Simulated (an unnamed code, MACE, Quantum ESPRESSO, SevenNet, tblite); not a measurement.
# Bulk modulus of Pmmn (COD entry) TiNCl, displaced supercell (72 atoms) across programs

Aim: pressure against volume for Pmmn (COD entry) TiNCl, displaced supercell (72 atoms), with plane waves as the reference.

Results are calculated, not measured.

### 1. The structure

The cell holds 72 atoms (24 Ti, 24 N and 24 Cl), with edges of 13.55, 12.28 and 7.80 Å. Recipe: Pmmn (COD entry) TiNCl (cell 3.258, 3.937, 7.803, 90, 90, 90), 4 x 3 x 1 conventional cells, biaxial (x, y) strain +4 %; every coordinate displaced by a Gaussian of 0.03 Å.

Bonds by pair of elements; cutoffs follow the first minimum of g(r), held within bounds set by covalent radii, and pairs that aren't listed don't count as bonded:

```
pair A-B  cutoff (Å)  bonds  mean length (Å)  spread (Å)  shortest (Å)  B about A  A about B
   Cl-Ti        3.07     48             2.47       0.047          2.38          2          2
    N-Ti         2.7     96             2.07       0.044          1.98          4          4
```

### 2. The reference input

Quantum ESPRESSO 7.5: Kohn-Sham DFT, PBE, SSSP efficiency 1.3.0 pseudopotentials, plane waves. Its input, pw.in, for the unchanged cell:

```
&control
  calculation = 'scf'
  pseudo_dir = './pseudo'
  outdir = './tmp'
  disk_io = 'none'
  tprnfor = .true.
  tstress = .true.
/
&system
  ibrav = 0
  nat = 72
  ntyp = 3
  ecutwfc = 60
  ecutrho = 480
  nosym = .true.
  occupations = 'smearing'
  smearing = 'fd'
  degauss = 0.003675
/
&electrons
  conv_thr = 3.6e-07
  electron_maxstep = 100
  mixing_beta = 0.4
  mixing_mode = 'plain'
  diagonalization = 'david'
/
ATOMIC_SPECIES
Ti 47.867 Ti.upf
N 14.007 N.upf
Cl 35.450 Cl.upf
CELL_PARAMETERS angstrom
13.55328 0.00000 0.00000
0.00000 12.28344 0.00000
0.00000 0.00000 7.80300
ATOMIC_POSITIONS crystal
Ti 0.99727 0.16959 0.10241
Ti 0.12908 0.99968 0.89691
N 0.12510 0.16151 0.94979
N 0.00226 0.99961 0.05054
[... 66 atom lines left out ...]
Cl 0.87376 0.82784 0.33168
Cl 0.75009 0.66499 0.67115
K_POINTS gamma
```

```console
$ OMP_NUM_THREADS=1 pw.x -in pw.in > output.txt
```

Wall time 25 min (1 MPI rank of Arm Neoverse V1, shared host); peak memory 4 GiB.

It converged with an r.m.s. force component of 0.54 eV/Å and a pressure of -6.4 GPa.

### 3. Levels of theory

Every level solves the same cells as single points. CPU time is summed over a level's finished runs, on a host shared with the other runs, so it is rough; the force column is the median over cells of the r.m.s. difference of force components from the reference.

```
             level                      basis or training data  k-points  runs finished  CPU time  peak memory (GiB)  force difference (meV/Å)
           QE, PBE     plane waves, SSSP efficiency, 60/480 Ry         Γ         3 of 3    72 min                4.2                 reference
   tblite GFN1-xTB  tight binding with its own dispersion term         Γ         3 of 3         -                  -                       262
MACE MP-0b3 medium          trained on PBE(+U) plane-wave data         -         3 of 3         -                  -                       122
     SevenNet l3i5          trained on PBE(+U) plane-wave data         -         3 of 3         -                  -                       112
```

The reference's own r.m.s. force component runs from 539 to 564 meV/Å over these cells.

### 4. Pressure against volume

The cell is scaled evenly with fractional positions held. The unchanged volume is 18.042 Å³ an atom. Pressures in GPa:

```
             level   -3 %       0    +3 %
           QE, PBE  -3.46   -6.45   -9.03
   tblite GFN1-xTB  -9.35  -10.82  -12.01
MACE MP-0b3 medium  -2.73   -5.53   -7.95
     SevenNet l3i5  -2.90   -6.03   -8.76
```

Energy less that of the unchanged cell at the same level, in meV an atom:

```
             level    -3 %   +3 %
           QE, PBE  -16.57  25.96
   tblite GFN1-xTB  -34.15  38.63
MACE MP-0b3 medium  -14.07  22.86
     SevenNet l3i5  -15.21  25.09
```

### 5. Moduli

From the three volumes nearest the unchanged one: B from the slope of pressure against ln V and from the curvature of the energy, the pressure that the slope of the energy implies, and the volume change at which the printed pressure crosses zero (a dash if it doesn't within the range).

```
             level  B from pressures (GPa)  B from energies (GPa)  printed pressure (GPa)  pressure from energies (GPa)  zero pressure at (%)
           QE, PBE                    92.8                   92.6                   -6.45                         -6.29                     -
   tblite GFN1-xTB                    44.4                   44.3                  -10.82                        -10.77                     -
MACE MP-0b3 medium                    86.9                   86.7                   -5.53                         -5.47                     -
     SevenNet l3i5                    97.6                   97.4                   -6.03                         -5.97                     -
```

As a check by hand on the reference: from -3 to +3 % the pressure falls by 5.57 GPa while ln V grows by 0.0600, a ratio of 92.8 GPa.

Gap between the highest filled and the lowest empty level on the runs' k-points, in eV:

```
  level  -3 %     0  +3 %
QE, PBE  0.59  0.60  0.60
```

### 6. Outcome

The plane-wave reference (PBE) gives a bulk modulus of 92.8 GPa from its pressures, at a volume where its pressure is -6.45 GPa, and the pressure stays negative over the whole range. Learned potentials: MACE MP-0b3 medium 86.9 GPa (-6 %) and SevenNet l3i5 97.6 GPa (+5 %); their pressures lie +0.41 to +0.92 GPa from the reference's. Tight binding: tblite GFN1-xTB 44.4 GPa (-52 %); its pressure lies -4.37 GPa from the reference's.

The moduli are read at one volume but at unlike pressures, and a cell under tension is as a rule softer than one under compression. Moduli from the energies run from 44 to 97 GPa, within 10 % of those from pressures. The reference's gap rises as the cell grows, from 0.59 eV at -3 % to 0.60 eV at +3 %.

**Limits.** Atoms are held in fractional coordinates, so these moduli are upper bounds to relaxed ones. The cell is layered, and even scaling strains the stiff bonds in the layers as much as the soft gap between them, so this isn't its hydrostatic bulk modulus, which the soft gap would lower. Three points at finite strain give rough moduli, at the given volume rather than at zero pressure. Pressures at a fixed plane-wave cutoff or in a small atom-centred basis hold some basis error. The reference has no spin polarisation, so moments on Ti can't form in it, and no Hubbard term. The reference samples only Γ, in a cell whose shortest periodic width is 8 Å. The reference isn't exact: its cutoffs and mesh weren't converged further here. The learned potentials mimic data converged in k, so the sampling error of the reference's coarse mesh counts against them here, while programs on the same mesh share it. Where levels are smeared, the DFT runs use Fermi–Dirac occupations at 580 K (0.05 eV), and energies are free energies.

[Logs are printed without paths, hosts, clocks, repeated set-up lines and the standing remarks that a program may print on its own settings, such as how far it seeks lower states.]

[Hosts, paths, dates, database ids (printed as entryN), source tags and the programs' standing remarks are cut or masked in the printed files.]
